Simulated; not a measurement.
# Angle-resolved view of the (100) face of fcc Ag (6-atom slab), part 4 of 4

Wanted: the bands by layer, the work function or ionisation potential, and valence spectra of the (100) face of fcc Ag (6-atom slab).

What experiments report for this system:
- Work function, bare Ag(001) substrate: 4.36 eV (photoemission secondary electron cut-off; sputtered and annealed single crystal in UHV). “Tunable Energy Level Alignment in the Multilayers of Carboxylic Acids on Silver”, 2022, arxiv:2204.02141.
- Work function, clean Ag(100) surface: 4.38 eV (secondary electron cutoff, synchrotron photoelectron spectroscopy; single crystal cleaned by Ar+ sputtering and annealing in UHV). “Robust Dipolar Layers between Organic Semiconductors and Silver for Energy-Level Alignment”, 2024, pmc:11009919.
- Work function, clean Ag(100) surface: 4.38 eV (synchrotron photoelectron spectroscopy, secondary electron cut-off; sputtered and annealed single crystal in UHV). “Robust Dipolar Layers between Organic Semiconductors and Silver for Energy-Level Alignment”, 2023, arxiv:2312.08233.

DFT, PBE, plane-wave PAW, default files, scalar-relativistic (the session's first sound run).

So far, work function, upper face (eV): step 3 (relaxation, PBE) 4.27; step 4 (layer-resolved bands, DOS and potential, PBE) 4.27; step 5 (with spin–orbit coupling, PBE spin-orbit) 4.28; step 6 (maps in the surface zone, PBE) 4.27.

### Step 7. Other settings

This step: DFT, PBE, plane-wave PAW, default files, scalar-relativistic; changed: hamiltonian.hubbard = {"sites": [{"species": "Ag", "l": "d", "u_eff": 2.0}], "double_counting": "fll"}, scf.convergence.dr2_threshold = 1e-05.

Other settings are tried.

input.yaml

```yaml
crystal:
  lattice:
    - [2.8888847545, 0.0, 0.0]
    - [-2.8888847545, 2.8888847545, 0.0]
    - [0.0, 0.0, 23.21375]
  atoms:
    - { symbol: Ag, position: [1.0, 1.0, 0.724947845] }
    - { symbol: Ag, position: [1.0, 0.5, 0.6352966897] }
    - { symbol: Ag, position: [1.0, 1.0, 0.543998708] }
    - { symbol: Ag, position: [1.0, 0.5, 0.456001292] }
    - { symbol: Ag, position: [1.0, 1.0, 0.3647033103] }
    - { symbol: Ag, position: [1.0, 0.5, 0.275052155] }
kpoints:
  mp_grid: { grid: [18, 18, 1] }
scf:
  occupations: { method: fermi_dirac, width: 0.05 }
  n_extra_bands: 8
  convergence: { dr2_threshold: 1.0e-05 }
hamiltonian:
  xc: pbe
  pseudopotentials: { kind: paw }
  hubbard: { sites: [{ species: Ag, l: d, u_eff: 2.0 }], double_counting: fll }
output:
  forces: true
  write_potential: true
  volumetric_format: []
  dos:
    projected: true
    de: 0.05
    e_range: [-30, 12]
    method: { smearing: { sigma: 0.15, scheme: gaussian } }
```

Started as:

```sh
dft run input.yaml --threads 4 --pin off --max-ram 14336MiB --backend cpu --events-out ev --progress --plain --runs-dir out
```

Numbers of over 12 decimals in the logs are rounded to 6 here.

What it wrote:

```text
Warning: scf.convergence.dr2_threshold = 1e-5 eV is looser than this run's default, which is 1e-7 eV or tighter. The error in the forces grows as the threshold's square root, so leave the key out unless less accurate forces are enough
Ag: projections on atomic orbitals take those of the free atom [Ar 3d10] 4s2 4p6 4d10 5s1, of charge +0.00 (hamiltonian.pseudopotentials.projection_atoms); the dataset's partial waves leave at most 1.2e-5 of an orbital's norm unspanned inside its sphere
[...]
Crystal: 6 atoms, lattice volume = 193.734 Å³
Basis set: ecut = 420 eV, 3769 PW (Γ), exchange–correlation on 40×60×320 points (8 copies of the dense FFT grid, shifted against one another)
Bands: 65, of which v1, the nominal top of the filled ones, is band 57 counted from 1 (56 counted from 0)
Symmetry: 16 space group operations
[...]
k-points: 55 of 324
[...]
SCF iter   1: F=—  HF=-45542.794184 eV  |F-HF|=—  |Δ(HF+E_count)|=         —  Δρ=3.96e-2  dr2=3.75e0  ethr=3.10e-3  ⟨swp⟩=6.5  Hψ=13287  notcnv=0  defer=5
[...]
SCF iter   7: F=-45541.816817 eV  HF=-45541.816818 eV  |F-HF|=4.35e-7  |Δ(HF+E_count)|=   4.26e-6  Δρ=2.69e-5  dr2=1.82e-6  ethr=8.77e-9  ⟨swp⟩=17.7  Hψ=34995  notcnv=0
SCF 1 converged in 7 iterations: F = -45541.816817 eV  dr2 = 1.82e-6
[...]
SCF converged after 7 iterations
Free energy (F): -45541.816817 eV
[...]
Internal energy: -45541.802105 eV  (E = F + TS)
E sigma→0 (E₀):  -45541.809461 eV
Entropy (-TS):   -0.014712 eV (-2.452 meV/atom)
Fermi energy:    7.108573 eV
[...]
--- Forces (eV/Å), atoms counted from 1 ---
  atom   1  Ag     0.00000000     0.00000000     0.04930418
  atom   2  Ag     0.00000000    -0.00000000     0.02099043
  atom   3  Ag    -0.00000000     0.00000000     0.22710959
  atom   4  Ag    -0.00000000     0.00000000    -0.22710959
  atom   5  Ag     0.00000000    -0.00000000    -0.02099043
  atom   6  Ag     0.00000000     0.00000000    -0.04930418
  max |Σ_I F_I| component: 1.39e-17 eV/Å
--- Band table (eV; the first three rows and the last of 55) ---
  k-point 0: bands = [... 53 lower, 3.3229, 3.3593, 3.4999, 3.4999, 3.9201, 5.7099, 7.4966, 8.4632, ... 4 higher]
  k-point 1: bands = [... 53 lower, 3.3002, 3.3442, 3.4007, 3.5034, 4.0719, 5.8254, 7.6017, 8.5991, ... 4 higher]
  k-point 2: bands = [... 53 lower, 3.2531, 3.2548, 3.3764, 3.4991, 4.3943, 6.1288, 7.8979, 8.9786, ... 4 higher]
  k-point 54: bands = [... 53 lower, 3.8467, 9.3828, 9.3828, 10.5198, 10.5198, 11.9815, 11.9815, 13.7448, ... 4 higher]
Occupation matrices written to <dir>
```

Elapsed: 13 s, on 4 threads of Arm Neoverse V1, shared host; peak memory 1.1 GiB.

Residual by cycle:

cycle, log10 residual and a bar from the least value:
```
        1        0.6 ##############################
        2        0.3 #############################
        3       -1.4 #####################
        4       -2.6 ###############
        5       -3.8 #########
        6       -4.6 ######
        7       -5.7
```

The run finished with changed settings (hamiltonian.hubbard and scf.convergence.dr2_threshold = 1e-05); it serves as a test.

Side by side:

```tsv
quantity	this run	sound run	difference
smearing term TS (eV)	0.014712	0.015332	-6.2e-4
Fermi energy (eV)	7.1086	7.1779	-0.0693
gap by band count (eV)	-6.5997	-6.1469	-0.453
share of occupied states in no projected shell (of the occupied states in the window)	0.0093	0.0101	-8.0e-4
DOS at the Fermi level (states/eV/cell)	1.7211	1.8038	-0.0827
work function, upper face (eV)	4.3111	4.2744	0.0367
work function, lower face (eV)	4.3111	4.2744	0.0367
```

One result that differs is the gap by band count, -6.60 eV against -6.15 eV.

### Step 8. What came out

| Property | Result |
| --- | --- |
| work function | 4.27 eV |
| states held at the top | 0.20 eV at (0,½) (47 % on each face); -2.47 eV at (½,0) (50 % on each face); -2.71 eV at (½,0) (50 % on each face); -2.98 eV at Γ (49 % on each face) |
| Ag 4d centre of the filled part above −10 eV, from the plotted curve, layer 1 | -4.04 eV |
| Ag 4d centre of the filled part above −10 eV, from the plotted curve, layer 3 | -4.34 eV |
| Ag 4d centre of the filled part above −10 eV, from the plotted curve, middle | -4.34 eV |

What this shows: The Fermi level of the (100) face of fcc Ag (6-atom slab) lies 4.27 eV below the vacuum. 4 levels of weight over 0.3 between −3.0 and 1.4 eV at the labelled points keep to the outer layers (over 36 % in the top region, under 6 % in the middle), as surface states do (in so thin a slab a quantum-well level with a node in the middle can look the same); of these the nearest to the zero is at 0.20 eV ((0,½)), an empty state that only inverse or two-photon photoemission would see. At 21.2 eV the valence spectrum has its highest listed peak within 8.75 eV at 3.4 eV (Ag 4d). At 1486.7 eV the valence spectrum has its highest listed peak within 8.75 eV at 3.4 eV (Ag 4d). The shell named is the one with most of the intensity, cross sections included, not always the one with most states there. In the main run, from 1486.7 eV towards hard X-rays the Ag 5s share grows by 10 points, as its cross section falls more slowly with photon energy than those of the shells it gains on. With spin-orbit coupling on, the work function stays within 0.02 eV. Against experiment, the work function is 4.27 eV here and 4.36 eV measured (“Tunable Energy Level Alignment in the Multilayers of Carboxylic Acids on Silver”, 2022, arxiv:2204.02141), 0.09 eV lower in the calculation. Papers on this face give 4.36 to 4.64 eV, so a single measurement carries that much doubt. Small or evenly spaced maxima in the DOS and spectra can be ripples of the k-mesh or the slab's few quantum-well levels. The slab's own atoms span 10.4 Å, so bulk bands appear as a few quantum-well levels, and states of the two faces can mix.

[Logs are printed without paths, hosts, clocks, repeated set-up lines and the standing remarks that a program may print on its own settings, such as how far it seeks lower states.]

[Hosts, paths, dates, database ids (printed as entryN), source tags and the programs' standing remarks are cut or masked in the printed files.]

[Maps of the electrostatic potential energy from the program leave out the sawtooth potential of an applied field or a dipole correction, so their vacuum need not be flat; work functions include it.]
